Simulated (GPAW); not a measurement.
## MoSe2 (P6_3/mmc): G0W0 with GPAW, start to end

Aim: the G0W0 gap of MoSe2 (P6_3/mmc) on PBE, step by step.

Calculated with GPAW 26.7.0; PBE and many-body steps on it, plane waves.

The database entry behind the starting cell has ideal inner coordinates that were not refined, so it need not match the best structure at ambient conditions.

**1. Starting point**

The structure is hexagonal, space group P6_3/mmc (No. 194). Conventional cell: a = 3.288 Å, b = 3.288 Å, c = 12.900 Å, α = 90.00°, β = 90.00°, γ = 120.00°. Nearest to Mo lie 6 Se at 2.49 Å. Se has 3 Mo at 2.49 Å nearest. Farther neighbours and most contacts between anions are not listed.

As a file:

```
Mo Se
1.0
     3.28800    0.00000    0.00000
    -1.64400    2.84749    0.00000
     0.00000    0.00000   12.90000
Mo Se
2 4
Direct
  0.33333 0.66667 0.25000
  0.66667 0.33333 0.75000
  0.33333 0.66667 0.62500
  0.66667 0.33333 0.12500
  0.33333 0.66667 0.87500
  0.66667 0.33333 0.37500
```

The cell and positions come from the Crystallography Open Database and are kept as given unless a step says otherwise.

**2. Ground state**

This step: GPAW 26.7.0; DFT, PBE, plane waves, PAW.

The ground-state density comes first.

File run.py:

```python
import json
import numpy as np
from gpaw.mpi import world
from ase import Atoms
from gpaw import GPAW, PW, FermiDirac

atoms = Atoms(['Mo', 'Mo', 'Se', 'Se', 'Se', 'Se'],
    cell=[[3.2880000000, 0.0000000000, 0.0000000000],
      [-1.6440000000, 2.8474915276, 0.0000000000],
      [0.0000000000, 0.0000000000, 12.9000000000]],
    scaled_positions=[[0.3333333333, 0.6666666667, 0.2500000000],
      [0.6666666667, 0.3333333333, 0.7500000000],
      [0.3333333333, 0.6666666667, 0.6250000000],
      [0.6666666667, 0.3333333333, 0.1250000000],
      [0.3333333333, 0.6666666667, 0.8750000000],
      [0.6666666667, 0.3333333333, 0.3750000000]],
    pbc=(True, True, True))
calc = GPAW(mode=PW(450),
    xc='PBE',
    kpts={'size': (9, 9, 2), 'gamma': True},
    occupations=FermiDirac(0.001),
    nbands=-9,
    convergence={'density': 1e-6, 'bands': -3},
    maxiter=100,
    txt='gs.txt')
atoms.calc = calc
res = {'energy': atoms.get_potential_energy()}
kpts = calc.get_ibz_k_points()
res['kpts'] = kpts
res['eigenvalues'] = [calc.get_eigenvalues(kpt=k) for k in range(len(kpts))]
res['n_electrons'] = calc.get_number_of_electrons()
calc.write('gs.gpw')

if world.rank == 0:
    with open('result.json', 'w') as f:
        json.dump(res, f, default=lambda x: x.tolist())
```

Command:

```sh
$ mpirun -n 8 gpaw python run.py
```

Numbers of over 12 decimals in the logs are rounded to 6 here.

Log:

```text
__  _  _
 | _ |_)|_||  |
 |__||  | ||/\| - 26.7.0

Input parameters:
  mode=PW(ecut=450.000000),
  convergence={'density': 1e-06, 'bands': -3},
  kpts=MonkhorstPack(size=(9, 9, 2), gamma=True),
  maxiter=100,
  nbands=-9,
  occupations=Occupations(name='fermi-dirac', width=0.001, fixmagmom=False),
  xc=XC(name='PBE')
  [... matrices ...]
Diagonalizing LCAO Hamiltonian
Converting LCAO to pw mode

        Se

           Mo

        Se

           Se

        Mo

           Se

Atoms  # Å, Bohr magnetons
|   | symbol |         x |        y |         z |    initial magnetic moments |
| 0 |     Mo | -0.000000 | 1.898328 |  3.225000 | ( 0.0000,  0.0000,  0.0000) |
| 1 |     Mo |  1.644000 | 0.949164 |  9.675000 | ( 0.0000,  0.0000,  0.0000) |
| 2 |     Se | -0.000000 | 1.898328 |  8.062500 | ( 0.0000,  0.0000,  0.0000) |
| 3 |     Se |  1.644000 | 0.949164 |  1.612500 | ( 0.0000,  0.0000,  0.0000) |
| 4 |     Se | -0.000000 | 1.898328 | 11.287500 | ( 0.0000,  0.0000,  0.0000) |
| 5 |     Se |  1.644000 | 0.949164 |  4.837500 | ( 0.0000,  0.0000,  0.0000) |

Unit cell  # Å
| periodic |         x |        y |         z |   lengths |     angles |
|      yes |  3.288000 | 0.000000 |  0.000000 |  3.288000 |  90.000000 |
|      yes | -1.644000 | 2.847492 |  0.000000 |  3.288000 |  90.000000 |
|      yes |  0.000000 | 0.000000 | 12.900000 | 12.900000 | 120.000000 |

Number of symmetries: 12
Symmetry operations  # r_c * U_cc + t_c -> r_c
|    | kind |            matrix            |
|  0 |  σ   |  1, 1, 0,  0,-1, 0,  0, 0, 1 |
|  1 |  S6  |  1, 1, 0, -1, 0, 0,  0, 0,-1 |
|  2 |  E   |  1, 0, 0,  0, 1, 0,  0, 0, 1 |
|  3 |  C2  |  1, 0, 0, -1,-1, 0,  0, 0,-1 |
|  4 |  C2  |  0, 1, 0,  1, 0, 0,  0, 0,-1 |
|  5 |  C3  |  0, 1, 0, -1,-1, 0,  0, 0, 1 |
|  6 |  S6  |  0,-1, 0,  1, 1, 0,  0, 0,-1 |
|  7 |  σ   |  0,-1, 0, -1, 0, 0,  0, 0, 1 |
|  8 |  σ   | -1, 0, 0,  1, 1, 0,  0, 0, 1 |
|  9 |  i   | -1, 0, 0,  0,-1, 0,  0, 0,-1 |
| 10 |  C3  | -1,-1, 0,  1, 0, 0,  0, 0, 1 |
| 11 |  C2  | -1,-1, 0,  0, 1, 0,  0, 0,-1 |

BZ-sampling:
  Number of BZ points: 162
  Number of IBZ points: 24

  Monkhorst-Pack size: [9, 9, 2]
  Monkhorst-Pack shift: [0.0, 0.0, 0.25]

K-points  # in reciprocal-cell coordinates
|     |                                coordinates |     weight |
|   0 | (  0.00000000,   0.00000000,   0.00000000) | 0.00617284 |
|   1 | (  0.00000000,   0.00000000,   0.50000000) | 0.00617284 |
|   2 | (  0.11111111,   0.00000000,   0.00000000) | 0.03703704 |
|   3 | (  0.11111111,   0.00000000,   0.50000000) | 0.03703704 |
|   4 | (  0.22222222,  -0.11111111,   0.00000000) | 0.03703704 |
|   5 | (  0.22222222,  -0.11111111,   0.50000000) | 0.03703704 |
|   6 | (  0.22222222,   0.00000000,   0.00000000) | 0.03703704 |
|   7 | (  0.22222222,   0.00000000,   0.50000000) | 0.03703704 |
|   8 | (  0.33333333,  -0.11111111,   0.00000000) | 0.07407407 |
|   9 | (  0.33333333,  -0.11111111,   0.50000000) | 0.07407407 |
| ... |                                            |            |
|  23 | (  0.44444444,   0.44444444,   0.50000000) | 0.03703704 |

Plane wave coefficients: 2630
Cutoff: 450.000000 eV

Spin-components: 1 (collinear spins)
Bands:           35
Projectors:      32
Spin-degeneracy: 2
Datatype:        complex128

  Storage: CPU
  Wave functions: 35_280_000 bytes (4_410_000 per core)
  Projectors: 26_208_000 bytes (3_276_000 per core)
  [... matrices ...]
Parallelization:
  kpt:    8
  domain: 1
  band:   1

Density:
  Valence electrons: 52.0
  Components: 1
  Grid points: [18 18 64]
  Charge: 0.0  # |e|

Potential:
  Grid points: [18 18 64]

species:
  Mo:
    name:    Molybdenum
    Z:       42.0
    valence: 14
    core:    28
    charge:  0.0  # [|e|]
    compensation charges:
      type: gauss
      rc: 0.38  # [Å]
      lmax: 2
    cutoffs:
      filter: 2.16  # [Å]
      core: 1.42  # [Å]
    projectors
    | kind |    occ | energy [eV] | rcut [Å] |
    |   4s |  2.000 |     -64.307 |    1.238 |
    |   5s |  1.000 |      -4.084 |    1.238 |
    |   4p |  6.000 |     -38.491 |    1.296 |
    |   5p |  0.000 |      -1.044 |    1.296 |
    |   4d |  5.000 |      -3.754 |    1.296 |
    |    d |        |      23.458 |    1.296 |

    Using partial waves for Mo as LCAO basis

  Se:
    name:    Selenium
    Z:       34.0
    valence: 6
    core:    28
    charge:  0.0  # [|e|]
    compensation charges:
      type: gauss
      rc: 0.27  # [Å]
      lmax: 2
    cutoffs:
      filter: 1.77  # [Å]
      core: 2.67  # [Å]
    projectors
    | kind |    occ | energy [eV] | rcut [Å] |
    |   4s |  2.000 |     -17.277 |    0.847 |
    |   4p |  4.000 |      -6.512 |    1.005 |
    |    s |        |       9.935 |    0.847 |
    |    p |        |      20.699 |    1.005 |
    |    d |        |       0.000 |    0.847 |

    Using partial waves for Se as LCAO basis

Reference energy: -484682.273785  # eV

eigensolver:
  PPCG
  Converge bands: -3
  niter=2

density mixing:
  MSR1-Mixer
  Pratt-step length: 0.05
  Maximum mixing coefficient: 0.75
  Old densities: 10
  SVD Regularization: 0.005
  Good broyden scale: 1.0
  Trust region scale: 1.0
  Backstep threshold: 4.0
  History deletion threshold: 6.0
  Fourier metric: weight=20.0, sigma=0.015

occupation numbers:
  Fermi-Dirac:
    width: 0.0010  # eV

poisson solver:
  ecut: 3600.000000  # eV

xc functional:
  name: PBE with 2 nearest neighbor stencil

Initialization done in: 2.824 s

convergence criteria:
- Maximum integral of absolute [dens]ity change: 1e-06 electrons / valence electron
- Maximum [total energy] change in last 3 cyles: 0.0005 eV / valence electron
- Maximum integral of absolute [eigenst]ate change: 4e-08 eV^2 / valence electron
maximum number of iterations: 100

SCF iterations
|iter     |     time |      energy | eigst |  dens |
|iter:   1|  |  -42.469825 | +0.59 |       |
|iter:   2|  |  -41.780593 | -1.15 | -1.03 |
|iter:   3|  |  -40.446290 | -1.04 | -1.10 |
|iter:   4|  |  -40.335672 | -1.70 | -1.46 |
|iter:   5|  |  -40.339020 | -2.55 | -1.86 |
|iter:   6|  |  -40.333630c| -3.02 | -2.25 |
|iter:   7|  |  -40.333688c| -4.80 | -3.15 |
|iter:   8|  |  -40.333869c| -4.20 | -3.55 |
|iter:   9|  |  -40.333682c| -4.44 | -3.26 |
|iter:  10|  |  -40.333682c| -6.31 | -4.38 |
|iter:  11|  |  -40.333682c| -7.85c| -4.82 |
|iter:  12|  |  -40.333682c| -8.47c| -5.61 |
|iter:  13|  |  -40.333682c| -9.15c| -6.12c|

Converged in 13 steps
SCF loop duration: 8.092 s (0.622 s/step)
Energy contributions relative to reference atoms: (reference = -484682.273785)
  [... matrices ...]
Energy contributions:
  Kinetic:          29.451757
  Coulomb:         -35.571778
  Zero:             -0.787025
  External:          0.000000
  Xc:              -33.426635
  Entropy:          -0.000000
  Spinorbit:         0.000000
  ----------------------------
  Free energy:     -40.333682
  Extrapolated:    -40.333682

dipole moment: (0.000025, 0.000043, 0.000193)  # |e|*Ang

Fermi level: 9.215
Eigenvalues  # (at kpt = [0.000, 0.000, 0.000])
| band index |      eig [eV] | occ [0-2] |
|          0 |       -52.893 |     2.000 |
|        ... |               |           |
|         18 |         5.536 |     2.000 |
|         19 |         6.592 |     2.000 |
|         20 |         6.592 |     2.000 |
|         21 |         6.631 |     2.000 |
|         22 |         6.631 |     2.000 |
|         23 |         7.366 |     2.000 |
|         24 |         7.571 |     2.000 |
|         25 |         8.447 |     2.000 |
|         26 |        10.848 |     0.000 |
[...]
|         30 |        11.133 |     0.000 |
|         31 |        11.133 |     0.000 |
|         32 |        11.307 |     0.000 |
|         33 |        11.307 |     0.000 |
|         34 |        13.651 |     0.000 |

Gap: 0.869 eV
Transition (v -> c):
  (s=0, k=0, n=25, [0.00, 0.00, 0.00]) -> (s=0, k=12, n=26, [0.33, 0.33, 0.00])
Direct/indirect transitions are different
Direct gap: 1.361 eV
Transition at: (s=0, k=12, n=25, [0.33, 0.33, 0.00])
# Writing to gs.gpw (mode='')
  [... matrices ...]
```

The job ended after 13 s (8 MPI ranks of Intel Xeon 6975P-C (Granite Rapids), shared host; peak memory 1.6 GiB).

This step gave:

* total energy: -40.33 eV
* gap: 0.8685 eV
* k of the valence top: 0, 0, 0
* k of the conduction bottom: 0.3333, 0.3333, 0
* least direct gap: 1.361 eV

The gap is indirect, with the least direct gap 0.49 eV higher.

**3. Bands along the symmetry lines**

The cheap functional maps the bands first; the places of the edges decide which points the dearer methods must see.

File run.py:

```python
import json
import numpy as np
from gpaw.mpi import world
from gpaw import GPAW

path = [[0.000000, 0.000000, 0.000000],
    [0.062500, 0.000000, 0.000000],
    [0.125000, 0.000000, 0.000000],
    [0.187500, 0.000000, 0.000000],
    [0.250000, 0.000000, 0.000000],
    [0.312500, 0.000000, 0.000000],
    [0.375000, 0.000000, 0.000000],
    [0.437500, 0.000000, 0.000000],
    [0.500000, 0.000000, 0.000000],
    [0.479167, 0.041667, 0.000000],
    [0.458333, 0.083333, 0.000000],
    [0.437500, 0.125000, 0.000000],
    [0.416667, 0.166667, 0.000000],
    [0.395833, 0.208333, 0.000000],
    [0.375000, 0.250000, 0.000000],
    [0.354167, 0.291667, 0.000000],
    [0.333333, 0.333333, 0.000000],
    [0.291667, 0.291667, 0.000000],
    [0.250000, 0.250000, 0.000000],
    [0.208333, 0.208333, 0.000000],
    [0.166667, 0.166667, 0.000000],
    [0.125000, 0.125000, 0.000000],
    [0.083333, 0.083333, 0.000000],
    [0.041667, 0.041667, 0.000000],
    [0.000000, 0.000000, 0.000000],
    [0.000000, 0.000000, 0.062500],
    [0.000000, 0.000000, 0.125000],
    [0.000000, 0.000000, 0.187500],
    [0.000000, 0.000000, 0.250000],
    [0.000000, 0.000000, 0.312500],
    [0.000000, 0.000000, 0.375000],
    [0.000000, 0.000000, 0.437500],
    [0.000000, 0.000000, 0.500000],
    [0.062500, 0.000000, 0.500000],
    [0.125000, 0.000000, 0.500000],
    [0.187500, 0.000000, 0.500000],
    [0.250000, 0.000000, 0.500000],
    [0.312500, 0.000000, 0.500000],
    [0.375000, 0.000000, 0.500000],
    [0.437500, 0.000000, 0.500000],
    [0.500000, 0.000000, 0.500000],
    [0.479167, 0.041667, 0.500000],
    [0.458333, 0.083333, 0.500000],
    [0.437500, 0.125000, 0.500000],
    [0.416667, 0.166667, 0.500000],
    [0.395833, 0.208333, 0.500000],
    [0.375000, 0.250000, 0.500000],
    [0.354167, 0.291667, 0.500000],
    [0.333333, 0.333333, 0.500000],
    [0.291667, 0.291667, 0.500000],
    [0.250000, 0.250000, 0.500000],
    [0.208333, 0.208333, 0.500000],
    [0.166667, 0.166667, 0.500000],
    [0.125000, 0.125000, 0.500000],
    [0.083333, 0.083333, 0.500000],
    [0.041667, 0.041667, 0.500000],
    [0.000000, 0.000000, 0.500000],
    [0.500000, 0.000000, 0.500000],
    [0.500000, 0.000000, 0.437500],
    [0.500000, 0.000000, 0.375000],
    [0.500000, 0.000000, 0.312500],
    [0.500000, 0.000000, 0.250000],
    [0.500000, 0.000000, 0.187500],
    [0.500000, 0.000000, 0.125000],
    [0.500000, 0.000000, 0.062500],
    [0.500000, -0.000000, 0.000000],
    [0.333333, 0.333333, 0.500000],
    [0.333333, 0.333333, 0.437500],
    [0.333333, 0.333333, 0.375000],
    [0.333333, 0.333333, 0.312500],
    [0.333333, 0.333333, 0.250000],
    [0.333333, 0.333333, 0.187500],
    [0.333333, 0.333333, 0.125000],
    [0.333333, 0.333333, 0.062500],
    [0.333333, 0.333333, 0.000000]]
calc = GPAW('gs.gpw').fixed_density(kpts=path,
    symmetry='off',
    nbands=36,
    convergence={'bands': 32},
    txt='bands.txt')
res = {}
kpts = calc.get_ibz_k_points()
res['kpts'] = kpts
res['eigenvalues'] = [calc.get_eigenvalues(kpt=k) for k in range(len(kpts))]
res['n_electrons'] = calc.get_number_of_electrons()

if world.rank == 0:
    with open('result.json', 'w') as f:
        json.dump(res, f, default=lambda x: x.tolist())
```

Command:

```sh
$ mpirun -n 8 gpaw python run.py
```

Log:

```text
Diagonalizing LCAO Hamiltonian
Converting LCAO to pw mode
convergence criteria:
- Maximum integral of absolute [eigenst]ate change: 4e-08 eV^2 / valence electron
maximum number of iterations: 100

SCF iterations
|iter     |     time |      energy | eigst |  dens |
|iter:   1|  |             | +0.43 |       |
|iter:   2|  |             | -1.15 |       |
|iter:   3|  |             | -2.36 |       |
[...]
|iter:   9|  |             | -6.74 |       |
|iter:  10|  |             | -7.28 |       |
|iter:  11|  |             | -7.99c|       |
SCF steps: 11
  __  _  _
 | _ |_)|_||  |
 |__||  | ||/\| - 26.7.0

Input parameters:
  mode=PW(ecut=450.000000),
  convergence={'bands': 32},
  gpts=array([18, 18, 64]),
  kpts=KPoints(kpts=array([[ 0.      ,  0.      ,  0.      ],
         [ 0.0625  ,  0.      ,  0.      ],
         [ 0.125   ,  0.      ,  0.      ],
         [ 0.1875  ,  0.      ,  0.      ],
[...]
[ 0.479167,  0.041667,  0.      ],
         [ 0.458333,  0.083333,  0.      ],
[...]
[ 0.416667,  0.166667,  0.      ],
[...]
[ 0.5     ,  0.      ,  0.0625  ],
         [ 0.5     , -0.      ,  0.      ],
[...]
[ 0.333333,  0.333333,  0.125   ],
         [ 0.333333,  0.333333,  0.0625  ],
         [ 0.333333,  0.333333,  0.      ]])),
  maxiter=100,
  nbands=36,
  occupations=Occupations(name='fermi-dirac', width=0.001, fixmagmom=False),
  parallel={},
  symmetry=Symmetry(point_group=False, time_reversal=False),
  xc=XC(name='PBE')
  [... matrices ...]
timing:  # [seconds]
  Total: 0.065  # ━━━━━━━━━━━━━━━━━━━━━━━━━━━━━━━━━━━━━━━━━━━━━━━━━━━━━━━━━━━
```

Elapsed: 20 s, on 8 MPI ranks; peak memory 1.8 GiB.

Numbers from this step:

```yaml
gap: 0.8685 eV
k_of_the_valence_top: 0, 0, 0
k_of_the_conduction_bottom: 0.3333, 0.3333, 0
least_direct_gap: 1.361 eV
```

The gap is 0.869 eV, as in the run before at this level.

The electronic bands at the labelled points (eV, zero at the top of the highest filled band):

| point | band 23 | band 24 | band 25 | band 26 | band 27 | band 28 | band 29 | band 30 |
| --- | --- | --- | --- | --- | --- | --- | --- | --- |
| Γ | -1.82 | -1.08 | -0.88 | 0.00 | 2.40 | 2.40 | 2.45 | 2.45 |
| halfway | -2.09 | -1.37 | -1.33 | -1.25 | 1.19 | 1.73 | 1.94 | 1.95 |
| M | -1.41 | -1.32 | -1.21 | -1.21 | 1.34 | 1.39 | 1.70 | 1.96 |
| halfway | -2.50 | -2.11 | -0.94 | -0.77 | 1.24 | 1.34 | 2.04 | 2.19 |
| K | -2.45 | -2.45 | -0.66 | -0.49 | 0.87 | 0.87 | 1.75 | 2.65 |
| halfway | -1.55 | -1.31 | -1.30 | -1.30 | 0.88 | 1.61 | 1.65 | 1.65 |
| Γ | -1.82 | -1.08 | -0.88 | 0.00 | 2.40 | 2.40 | 2.45 | 2.45 |
| halfway | -1.82 | -1.64 | -0.49 | -0.05 | 2.41 | 2.41 | 2.44 | 2.44 |
| A | -1.84 | -1.84 | -0.20 | -0.20 | 2.42 | 2.42 | 2.42 | 2.42 |
| halfway | -1.82 | -1.82 | -1.25 | -1.25 | 1.51 | 1.51 | 1.83 | 1.83 |
| L | -1.31 | -1.31 | -1.26 | -1.26 | 1.36 | 1.36 | 1.85 | 1.85 |
| halfway | -2.36 | -2.36 | -0.85 | -0.85 | 1.29 | 1.29 | 2.09 | 2.09 |
| H | -2.59 | -2.59 | -0.59 | -0.59 | 0.87 | 0.87 | 2.20 | 2.20 |
| halfway | -1.49 | -1.49 | -1.30 | -1.30 | 1.19 | 1.19 | 1.74 | 1.74 |
| A | -1.84 | -1.84 | -0.20 | -0.20 | 2.42 | 2.42 | 2.42 | 2.42 |
| jump to L | -1.31 | -1.31 | -1.26 | -1.26 | 1.36 | 1.36 | 1.85 | 1.85 |
| halfway | -1.38 | -1.30 | -1.24 | -1.23 | 1.35 | 1.38 | 1.75 | 1.93 |
| M | -1.41 | -1.32 | -1.21 | -1.21 | 1.34 | 1.39 | 1.70 | 1.96 |
| jump to H | -2.59 | -2.59 | -0.59 | -0.59 | 0.87 | 0.87 | 2.20 | 2.20 |
| halfway | -2.51 | -2.51 | -0.64 | -0.52 | 0.87 | 0.87 | 1.88 | 2.57 |
| K | -2.45 | -2.45 | -0.66 | -0.49 | 0.87 | 0.87 | 1.75 | 2.65 |

**4. Empty states on the mesh, 6×6×1 mesh, 170 bands**

The sums over transitions need many empty states on a uniform mesh; this step solves for them.

File run.py:

```python
import json
import numpy as np
from gpaw.mpi import world
from gpaw import GPAW

calc = GPAW('gs.gpw').fixed_density(kpts={'size': (6, 6, 1), 'gamma': True},
    nbands=198,
    convergence={'bands': 170},
    txt='nscf.txt')
calc.write('full.gpw', mode='all')
res = {}
kpts = calc.get_ibz_k_points()
res['kpts'] = kpts
res['eigenvalues'] = [calc.get_eigenvalues(kpt=k) for k in range(len(kpts))]
res['n_electrons'] = calc.get_number_of_electrons()

if world.rank == 0:
    with open('result.json', 'w') as f:
        json.dump(res, f, default=lambda x: x.tolist())
```

Command:

```sh
$ mpirun -n 8 gpaw python run.py
```

Log:

```text
Diagonalizing LCAO Hamiltonian
Converting LCAO to pw mode
convergence criteria:
- Maximum integral of absolute [eigenst]ate change: 4e-08 eV^2 / valence electron
maximum number of iterations: 100

SCF iterations
|iter     |     time |      energy | eigst |  dens |
|iter:   1|  |             | +3.92 |       |
|iter:   2|  |             | +2.72 |       |
|iter:   3|  |             | +1.59 |       |
[...]
|iter:  12|  |             | -6.38 |       |
|iter:  13|  |             | -7.10 |       |
|iter:  14|  |             | -7.47c|       |
SCF steps: 14
  __  _  _
 | _ |_)|_||  |
 |__||  | ||/\| - 26.7.0

Input parameters:
  mode=PW(ecut=450.000000),
  convergence={'bands': 170},
  gpts=array([18, 18, 64]),
  kpts=MonkhorstPack(size=(6, 6, 1), gamma=True),
  maxiter=100,
  nbands=198,
  occupations=Occupations(name='fermi-dirac', width=0.001, fixmagmom=False),
  parallel={},
  xc=XC(name='PBE')
# Writing to full.gpw (mode='all')
  [... matrices ...]

timing:  # [seconds]
  Total: 0.151  # ━━━━━━━━━━━━━━━━━━━━━━━━━━━━━━━━━━━━━━━━━━━━━━━━━━━━━━━━━━━
```

Wall time 24 s (8 MPI ranks); peak memory 1.6 GiB; 2.9 min of CPU time.

Numbers from this step:

```yaml
gap: 0.8685 eV
k_of_the_valence_top: 0, 0, 0
k_of_the_conduction_bottom: 0.3333, 0.3333, 0
least_direct_gap: 1.361 eV
k_points_computed: 7
lowest_point_of_the_top_converged_band_above_the_valence_top: 54.8523 eV
```

On this mesh the gap is 0.869 eV.

[end of part 1 of 2]

[Paths, hosts, dates, memory and timing lines, banners, echoed tables and standing remarks are left out of the program output.]

[Logs are printed without paths, hosts, clocks, repeated set-up lines and the standing remarks that a program may print on its own settings, such as how far it seeks lower states.]

[Runs of the session that timed out or met a known fault of the program may be left out.]

[Hosts, paths, dates, database ids (printed as entryN), source tags and the programs' standing remarks are cut or masked in the printed files.]
